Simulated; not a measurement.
# The vacancy V_F in BaLiF3 (Pm-3m) at charge −1

Wanted: the geometry of V_F at charge −1 in BaLiF3 (Pm-3m), and the states that it brings. We take a cell of 80 host atoms with 1 F taken out.

Calculated with an electronic-structure code; plane-wave PAW DFT, PBEsol and r2SCAN; relaxation and single points of a defect supercell at fixed charge in a uniform background.

## 1. The starting structure

The cell holds 79 atoms: 16 Ba, 16 Li and 47 F. Cell: a = 11.197 Å, b = 11.197 Å, c = 11.197 Å, α = 60.0°, β = 60.0°, γ = 60.0°. It derives from BaLiF3 (space group Pm-3m). Nearest the centre at fractional (0.500, 0.250, 0.750): Li53 at 1.98 Å, Li14 at 1.98 Å, F49 at 2.80 Å, F40 at 2.80 Å, Ba41 at 2.80 Å, F57 at 2.80 Å, F76 at 2.80 Å, Ba70 at 2.80 Å. The cell carries charge −1.

Structure file:

```xyz
79
Lattice="0.0000 7.9172 7.9172 7.9172 0.0000 7.9172 7.9172 7.9172 0.0000" Properties=species:S:1:pos:R:3 pbc="T T T"
Ba    0.0000    0.0000    0.0000
Ba    3.9586    3.9586    3.9586
Li    1.9793    1.9793    1.9793
Li    5.9379    5.9379    5.9379
F     3.9586    1.9793    1.9793
F     0.0000    1.9793    1.9793
F     1.9793    1.9793    0.0000
F     1.9793    1.9793    3.9586
F     1.9793    0.0000    1.9793
F     1.9793    3.9586    1.9793
Ba    3.9586    3.9586    0.0000
Ba    7.9172    7.9172    3.9586
Li    5.9379    5.9379    1.9793
Li    9.8965    9.8965    5.9379
F     7.9172    5.9379    1.9793
F     3.9586    5.9379    1.9793
F     5.9379    5.9379    0.0000
F     5.9379    5.9379    3.9586
F     5.9379    3.9586    1.9793
F     5.9379    7.9172    1.9793
Ba    3.9586    0.0000    3.9586
Ba    7.9172    3.9586    7.9172
Li    5.9379    1.9793    5.9379
Li    9.8965    5.9379    9.8965
F     7.9172    1.9793    5.9379
F     3.9586    1.9793    5.9379
F     5.9379    1.9793    3.9586
F     5.9379    1.9793    7.9172
F     5.9379    0.0000    5.9379
F     5.9379    3.9586    5.9379
Ba    7.9172    3.9586    3.9586
Ba   11.8758    7.9172    7.9172
Li    9.8965    5.9379    5.9379
Li   13.8551    9.8965    9.8965
F    11.8758    5.9379    5.9379
F     7.9172    5.9379    5.9379
F     9.8965    5.9379    3.9586
F     9.8965    5.9379    7.9172
F     9.8965    3.9586    5.9379
F     9.8965    7.9172    5.9379
Ba    0.0000    3.9586    3.9586
Ba    3.9586    7.9172    7.9172
Li    1.9793    5.9379    5.9379
Li    5.9379    9.8965    9.8965
F     3.9586    5.9379    5.9379
F     0.0000    5.9379    5.9379
F     1.9793    5.9379    3.9586
F     1.9793    5.9379    7.9172
F     1.9793    3.9586    5.9379
F     1.9793    7.9172    5.9379
Ba    3.9586    7.9172    3.9586
Ba    7.9172   11.8758    7.9172
Li    5.9379    9.8965    5.9379
Li    9.8965   13.8551    9.8965
F     3.9586    9.8965    5.9379
F     5.9379    9.8965    3.9586
F     5.9379    9.8965    7.9172
F     5.9379    7.9172    5.9379
F     5.9379   11.8758    5.9379
Ba    3.9586    3.9586    7.9172
Ba    7.9172    7.9172   11.8758
Li    5.9379    5.9379    9.8965
Li    9.8965    9.8965   13.8551
F     7.9172    5.9379    9.8965
F     3.9586    5.9379    9.8965
F     5.9379    5.9379    7.9172
F     5.9379    5.9379   11.8758
F     5.9379    3.9586    9.8965
F     5.9379    7.9172    9.8965
Ba    7.9172    7.9172    7.9172
Ba   11.8758   11.8758   11.8758
Li    9.8965    9.8965    9.8965
Li   13.8551   13.8551   13.8551
F    11.8758    9.8965    9.8965
F     7.9172    9.8965    9.8965
F     9.8965    9.8965    7.9172
F     9.8965    9.8965   11.8758
F     9.8965    7.9172    9.8965
F     9.8965   11.8758    9.8965
```

Screening for the image-charge correction: ε∞ = 2.69, ε0 = 15.66, from a response run on this crystal (DFPT, PBEsol) at that run's own cell.

The cell's shortest repeat is 11.2 Å.

## 2. Relaxing the atoms, PBEsol

Random displacements of about 0.05 Å break the site symmetry at the start, so that the relaxation can reach a distorted minimum if there is one. Forces are taken at one point at (¼, ¼, ¼). The cell holds 1 electron more than the neutral one, with a uniform background that keeps it neutral on the whole.

qm1.relax/input.yaml

```yaml
crystal:
  lattice:
    - [0.0, 3.95861044, 3.95861044]
    - [3.95861044, 0.0, 3.95861044]
    - [3.95861044, 3.95861044, 0.0]
  atoms:
    - { symbol: Ba, position: [0.0, 0.0, 0.0] }
    - { symbol: Ba, position: [0.5, 0.5, 0.5] }
    - { symbol: Li, position: [0.25, 0.25, 0.25] }
    - { symbol: Li, position: [0.75, 0.75, 0.75] }
    - { symbol: F, position: [0.0, 0.5, 0.5] }
    - { symbol: F, position: [0.5, 0.0, 0.0] }
    - { symbol: F, position: [0.0, 0.0, 0.5] }
    - { symbol: F, position: [0.5, 0.5, 0.0] }
    - { symbol: F, position: [0.0, 0.5, 0.0] }
    - { symbol: F, position: [0.5, 0.0, 0.5] }
  supercell: [2, 2, 2]
  defects: [{ vacancy: 54 }]
total_charge: -1
basis:
  ecutwfc: 420
  xc_grid: 2
hamiltonian:
  xc: pbesol
kpoints:
  mp_grid: { grid: [1, 1, 1], shift: [0.25, 0.25, 0.25] }
scf:
  occupations: { method: fixed }
  max_iter: 80
output:
  forces: true
  charged_corrections: { epsilon: 2.69, static_epsilon: 15.66 }
relax:
  f_tol: 0.02
  max_steps: 80
  random_displacement: { amplitude: 0.05, seed: 3326 }
checkpoint:
  write: "../qm1.relax.run"
  compress: false
  write_wavefunctions: true
  write_every: 100000
```

Launch:

```bash
dft run input.yaml --threads 4 --pin off --max-ram 7536MiB --backend cpu --events-out ev --progress --plain --runs-dir out
```

Numbers of over 12 decimals in the logs are rounded to 6 here.

Output:

```text
[... repeated set-up lines and file paths are left out, and long positions are rounded to six places ...]
Engine: dft, x86_64-unknown-linux-gnu
Pseudopotentials: kind: paw
Pseudopotential: Ba, paw, valence charge 10, recommended cutoff 420 eV (normal), Ba.paw
Pseudopotential: Li, paw, valence charge 3, recommended cutoff 420 eV (normal), Li.paw
Pseudopotential: F, paw, valence charge 7, recommended cutoff 420 eV (normal), F.paw
Functional definition: PBEsol
  exchange = pbesol_x
  correlation = pbesol_c
Crystal: 79 atoms, lattice volume = 992.541 Å³
Basis set: ecut = 420 eV, 19579 PW (Γ), exchange–correlation on 150×150×150 points (8 copies of the dense FFT grid, shifted against one another)
Bands: 348, of which v1, the nominal top of the filled ones, is band 269 counted from 1 (268 counted from 0)
Symmetry: 1 space group operations
k-points: 1
Non-local potential: Ba, projectors of the file, l = 0: 3, l = 1: 2, l = 2: 2, l = 3: 2
Non-local potential: Li, projectors of the file, l = 0: 3, l = 1: 2, l = 2: 1
Non-local potential: F, projectors of the file, l = 0: 2, l = 1: 2, l = 2: 1
PAW form: soft (Blöchl's): semilocal exchange-correlation on the pseudo side does not see the compensation charge
PAW frozen core: Ba, regenerated for the run's functional, and the local potential with it (the file was generated under x = pbe(κ = 0.804, μ = 0.219515), c = pbe(β = 0.066725))
PAW frozen core: F, regenerated for the run's functional, and the local potential with it (the file was generated under x = pbe(κ = 0.804, μ = 0.219515), c = pbe(β = 0.066725))
PAW one-centre angular grid: Ba, 194 points (default); XC on 64 Gauss nodes
PAW one-centre angular grid: Li, 110 points (default); XC on 64 Gauss nodes
PAW one-centre angular grid: F, 110 points (default); XC on 64 Gauss nodes
Initial density: superposition of atomic densities (neutral atoms scaled as one to the charged cell's electrons: chi_scale 0, normalization atom), corrected by the library's trained network
Initial wavefunctions: pseudopotential atomic-orbital guess
Functional: x = pbesol(κ = 0.804, μ = 0.123457), c = pbesol(β = 0.046)
SCF iter   1: F=—  HF=-134804.665722 eV  |F-HF|=—  |Δ(HF+E_count)|=         —  Δρ=2.41e-2  dr2=8.47e0  ethr=1.77e-3  ⟨swp⟩=6.0  Hψ=1111  notcnv=0  defer=77
preconditioner: auto → Resta (q_TF=auto, 2.464 Å⁻¹)  ε∞=3.5  [insulator: Δε(μ)=1.733 eV  Ē_g=16.140 eV  n_scr=258 (ndim 8)  ℏωp=25.7 eV  f_vac=0.000  ε∞_Penn≈3.5]
SCF iter   2: F=—  HF=-134802.660117 eV  |F-HF|=—  |Δ(HF+E_count)|=    2.01e0  Δρ=7.40e-3  dr2=1.70e0  ethr=1.57e-3  ⟨swp⟩=4.0  Hψ=510  notcnv=0  defer=77
SCF iter   3: F=—  HF=-134802.284907 eV  |F-HF|=—  |Δ(HF+E_count)|=   3.75e-1  Δρ=2.99e-3  dr2=1.57e-1  ethr=3.15e-4  ⟨swp⟩=5.0  Hψ=367  notcnv=0  defer=77
SCF iter   4: F=—  HF=-134802.256841 eV  |F-HF|=—  |Δ(HF+E_count)|=   2.81e-2  Δρ=1.29e-3  dr2=6.43e-2  ethr=2.92e-5  ⟨swp⟩=5.0  Hψ=434  notcnv=0  defer=77
SCF iter   5: F=—  HF=-134802.265853 eV  |F-HF|=—  |Δ(HF+E_count)|=   9.01e-3  Δρ=1.31e-3  dr2=1.03e-1  ethr=1.19e-5  ⟨swp⟩=5.0  Hψ=517  notcnv=0  defer=77
SCF iter   6: F=—  HF=-134802.254649 eV  |F-HF|=—  |Δ(HF+E_count)|=   1.12e-2  Δρ=7.46e-4  dr2=3.46e-2  ethr=1.19e-5  ⟨swp⟩=4.0  Hψ=279  notcnv=0  defer=77
SCF iter   7: F=—  HF=-134802.249685 eV  |F-HF|=—  |Δ(HF+E_count)|=   4.96e-3  Δρ=2.36e-4  dr2=1.86e-3  ethr=6.43e-6  ⟨swp⟩=4.0  Hψ=279  notcnv=0  defer=77
SCF iter   8: F=—  HF=-134802.250551 eV  |F-HF|=—  |Δ(HF+E_count)|=   8.66e-4  Δρ=2.47e-5  dr2=2.01e-5  ethr=3.45e-7  ⟨swp⟩=2.0  Hψ=349  notcnv=0  defer=77
SCF iter   9: F=-134802.250552 eV  HF=-134802.250552 eV  |F-HF|=2.91e-7  |Δ(HF+E_count)|=   9.78e-7  Δρ=6.94e-6  dr2=6.56e-7  ethr=1.86e-9  ⟨swp⟩=9.0  Hψ=1164  notcnv=0
SCF 1 converged in 9 iterations: F = -134802.250552 eV  dr2 = 6.56e-7
  greatest PAW one-centre occupation: 1.000 electrons in one spin orbital (limit 2), on the Li atom at site 72 (counted from 0), in its partial waves of l = 0
relax step   1: F+E_penalty+E_count = -134802.25055183 eV  Δ(F+E_penalty+E_count) = +0.000e0 eV  max|allowed force component| = 5.866e-1 eV/Å  Δτ_max = 0.0000 Å  (9 SCF iters, dr2 threshold 1.00e-5 eV, accepted)
[... the SCF cycles and remarks between the steps are left out from here to the last step ...]
relax step   2: F+E_penalty+E_count = -134802.26449975 eV  Δ(F+E_penalty+E_count) = -1.395e-2 eV  max|allowed force component| = 9.453e-1 eV/Å  Δτ_max = 0.1967 Å  (8 SCF iters, dr2 threshold 2.15e-5 eV, accepted)
relax step   3: F+E_penalty+E_count = -134802.83115498 eV  Δ(F+E_penalty+E_count) = -5.667e-1 eV  max|allowed force component| = 1.296e-1 eV/Å  Δτ_max = 0.1290 Å  (6 SCF iters, dr2 threshold 5.59e-5 eV, accepted)
relax step   4: F+E_penalty+E_count = -134802.84101267 eV  Δ(F+E_penalty+E_count) = -9.858e-3 eV  max|allowed force component| = 6.159e-2 eV/Å  Δτ_max = 0.0251 Å  (6 SCF iters, dr2 threshold 1.05e-6 eV, accepted)
relax step   5: F+E_penalty+E_count = -134802.84290035 eV  Δ(F+E_penalty+E_count) = -1.888e-3 eV  max|allowed force component| = 2.872e-2 eV/Å  Δτ_max = 0.0227 Å  (6 SCF iters, accepted)
SCF iter   1: F=—  HF=-134802.842409 eV  |F-HF|=—  |Δ(HF+E_count)|=         —  Δρ=2.97e-4  dr2=6.83e-4  ethr=1.36e-6  ⟨swp⟩=5.0  Hψ=710  notcnv=0  defer=77
SCF iter   2: F=—  HF=-134802.842275 eV  |F-HF|=—  |Δ(HF+E_count)|=   1.34e-4  Δρ=1.54e-4  dr2=1.98e-4  ethr=1.27e-7  ⟨swp⟩=2.0  Hψ=360  notcnv=0  defer=77
SCF iter   3: F=—  HF=-134802.842259 eV  |F-HF|=—  |Δ(HF+E_count)|=   1.54e-5  Δρ=3.87e-5  dr2=1.14e-5  ethr=3.68e-8  ⟨swp⟩=3.0  Hψ=530  notcnv=0  defer=73
SCF iter   4: F=—  HF=-134802.843443 eV  |F-HF|=—  |Δ(HF+E_count)|=   1.18e-3  Δρ=1.66e-5  dr2=2.04e-6  ethr=2.12e-9  ⟨swp⟩=2.0  Hψ=544  notcnv=0  defer=73
SCF iter   5: F=—  HF=-134802.843443 eV  |F-HF|=—  |Δ(HF+E_count)|=   7.02e-8  Δρ=3.75e-6  dr2=1.57e-7  ethr=3.80e-10  ⟨swp⟩=2.0  Hψ=530  notcnv=0  defer=73
SCF iter   6: F=-134802.843443 eV  HF=-134802.843443 eV  |F-HF|=4.98e-9  |Δ(HF+E_count)|=   3.71e-8  Δρ=1.26e-6  dr2=1.19e-8  ethr=1.86e-11  ⟨swp⟩=4.0  Hψ=1145  notcnv=0
SCF 6 converged in 6 iterations: F = -134802.843443 eV  dr2 = 1.19e-8
relax step   6: F+E_penalty+E_count = -134802.84344278 eV  Δ(F+E_penalty+E_count) = -5.424e-4 eV  max|allowed force component| = 5.979e-3 eV/Å  Δτ_max = 0.0074 Å  (6 SCF iters, accepted)
NSCF: frozen V_eff on 1 k-points
the band table was solved once a step of the walk had ended and its energy, with any forces and stress, was formed, with the checks that follow a solve (1552 applications of the Hamiltonian). They found nothing against the state; [...]
SCF converged after 6 iterations
Free energy (F): -134802.843443 eV
Harris-Foulkes:  -134802.843443 eV  (|F-HF|=4.98e-9)
Internal energy: -134802.843443 eV  (E = F + TS)
E sigma→0 (E₀):  -134802.843443 eV
Fermi energy:    11.120391 eV
--- Per-component energies (eV) ---
  E_band       = -2294.167483
  E_kinetic    = 12822.737611
  E_local      = -30163.522561  (includes V_loc(G=0)·N_el)
  E_nonlocal   = 3873.494940
  E_hartree    = 11143.418657
  E_xc         = -6598.983889
  E_vxc        = -7240.543845  (∫ρ·V_xc dr)
  E_paw        = -91663.912266  (= ΣΔE_a)
  E_vpaw       = -3873.271382  (= ΣTr[D̂ρ^β])
  E_aug_tail   = 0.096623  (compensation charges beyond the density's cutoff)
  E_ewald      = -34220.590293
  E_core_change = 4.417734  (= ΣΔE_core)
  E_smearing   = -0.000000  (= −TS)
  E_closure    = 0.000000  (closes the sum)
  E_deformation_potential = -18.223399  (in the stress; not in F)
  Σ components = -134802.843443   (vs F -134802.843443, Δ=0.00e0)
--- Forces (eV/Å), atoms counted from 1 ---
  atom   1  Ba     0.00059193     0.00051132    -0.00075875
  atom   2  Ba    -0.00135886    -0.00073076    -0.00012348
  [... 11 atoms left out ...]
  atom  14  Li    -0.00125179    -0.00020819     0.00047451
  [... 25 atoms left out ...]
  atom  40  F      0.00048563    -0.00039619    -0.00074353
  atom  41  Ba    -0.00143137    -0.00008062     0.00048210
  [... 7 atoms left out ...]
  atom  49  F      0.00071133    -0.00044106     0.00034802
  [... 2 atoms left out ...]
  atom  52  Ba     0.00105365    -0.00194074    -0.00303405
  atom  53  Li     0.00162190    -0.00056068     0.00043702
  [... 3 atoms left out ...]
  atom  57  F     -0.00045850     0.00055943     0.00024813
  [... 1 atom left out ...]
  atom  59  F     -0.00130900     0.00076462     0.00066320
  [... 10 atoms left out ...]
  atom  70  Ba    -0.00182260     0.00000487    -0.00052896
  [... 5 atoms left out ...]
  atom  76  F      0.00026144     0.00127954     0.00085674
  [... 3 atoms left out ...]
  max |Σ_I F_I| component: 4.36e-6 eV/Å
--- Charged-cell corrections in eV (Makov–Payne, q = -1.000 e, ε = 15.660) ---
  F (periodic)     = -134802.843443  (uncorrected; the corrections below are reported, never added to it)
  E_corr1          = +0.133123  (monopole, q²α_M/2εL)
  F Makov-Payne    = -134802.710320  (F + E_corr1; no measured alignment; for a localised charge, not one spread in a band: unchecked)
  no potential alignment in this run, which stands beside a crystal: run the host's input off dft write-host-input, and read the two finished runs by dft place-levels (neither reads a slab, a wire or a sheet, whose cell leaves a vacuum)
--- Band table (eV) ---
  k-point 0: bands = ["-35.1447", "-35.1446", "-35.1439", "-35.1438", [... 340 left out ...] "16.0331", "16.3020", "16.3061", "16.3602"]
--- Relaxed structure (6 steps of the walk, 6 accepted, 0 SCFs on fresh bases) ---
  F+E_penalty+E_count = -134802.84344278 eV   max|allowed force component| = 5.979e-3 eV/Å
  atoms:
    - { symbol: Ba, position: [0.000381, 0.002360, -0.001972] }
    - { symbol: Ba, position: [0.251069, 0.249768, 0.249195] }
    [... 11 atoms left out ...]
    - { symbol: Li, position: [0.377719, 0.372991, 0.872823] }
    [... 25 atoms left out ...]
    - { symbol: F, position: [0.246099, 0.504457, 0.753046] }
    - { symbol: Ba, position: [0.500339, 0.004779, -0.004339] }
    [... 7 atoms left out ...]
    - { symbol: F, position: [0.497684, 0.253280, 0.004158] }
    [... 2 atoms left out ...]
    - { symbol: Ba, position: [0.745756, 0.250219, 0.750001] }
    - { symbol: Li, position: [0.623012, 0.127574, 0.627413] }
    [... 3 atoms left out ...]
    - { symbol: F, position: [0.754659, 0.247334, 0.495961] }
    [... 1 atom left out ...]
    - { symbol: F, position: [0.754528, -0.003865, 0.747241] }
    [... 10 atoms left out ...]
    - { symbol: Ba, position: [0.500360, 0.495871, 0.504579] }
    [... 5 atoms left out ...]
    - { symbol: F, position: [0.497577, 0.504433, 0.753072] }
    [... 3 atoms left out ...]
```

Run time: 66 s. Hardware: 4 threads of Intel Xeon Platinum 8124M at 3.00GHz (Skylake/Cascade Lake), shared host; peak memory 2.2 GiB; 4.1 min of CPU time.

The steps of the relaxation:

| step | energy less that of the first step (eV) | largest force component (eV/Å) |
| --- | --- | --- |
| 1 | 0.0000 | 0.5866 |
| 2 | -0.0139 | 0.9453 |
| 3 | -0.5806 | 0.1296 |
| 4 | -0.5905 | 0.0616 |
| 5 | -0.5923 | 0.0287 |
| 6 | -0.5929 | 0.0060 |

The atoms that moved most (Å, from the sites as typed, ahead of the random displacement, the mean shift of all atoms taken out):

| atom | dx | dy | dz | length |
| --- | --- | --- | --- | --- |
| F57 | -0.056 | 0.001 | 0.010 | 0.057 |
| F76 | 0.056 | 0.001 | 0.011 | 0.057 |
| F40 | 0.056 | -0.010 | -0.001 | 0.057 |
| F56 | -0.056 | -0.003 | -0.011 | 0.057 |
| F58 | -0.056 | -0.011 | -0.001 | 0.057 |
| F8 | 0.056 | 0.000 | -0.010 | 0.057 |
| F49 | 0.056 | 0.011 | 0.002 | 0.057 |
| F59 | -0.056 | 0.010 | 0.000 | 0.057 |

The largest force component ends at 0.0060 eV/Å, within the tolerance of 0.02 eV/Å. The energy fell by 0.59 eV, counted from the randomly displaced start.

The atoms nearest to the centre after the run:

| atom | distance (Å) |
| --- | --- |
| Li53 | 1.940 |
| Li14 | 1.946 |
| Ba12 | 2.740 |
| Ba41 | 2.748 |
| Ba70 | 2.750 |
| Ba52 | 2.753 |
| F56 | 2.841 |
| F58 | 2.842 |
| F8 | 2.845 |
| F40 | 2.846 |
| F59 | 2.846 |
| F57 | 2.848 |
| F49 | 2.851 |
| F76 | 2.853 |

[end of part 1 of 2]

[Logs are printed without paths, hosts, clocks, repeated set-up lines and the standing remarks that a program may print on its own settings, such as how far it seeks lower states.]

[Hosts, paths, dates, database ids (printed as entryN), source tags and the programs' standing remarks are cut or masked in the printed files.]

[A defect's name tells the site on which it was built; relaxed atoms can leave that site.]

[For some hosts the program warned that the k-mesh of the response run may be too coarse for force constants and the static dielectric constant; such warnings are not shown here.]
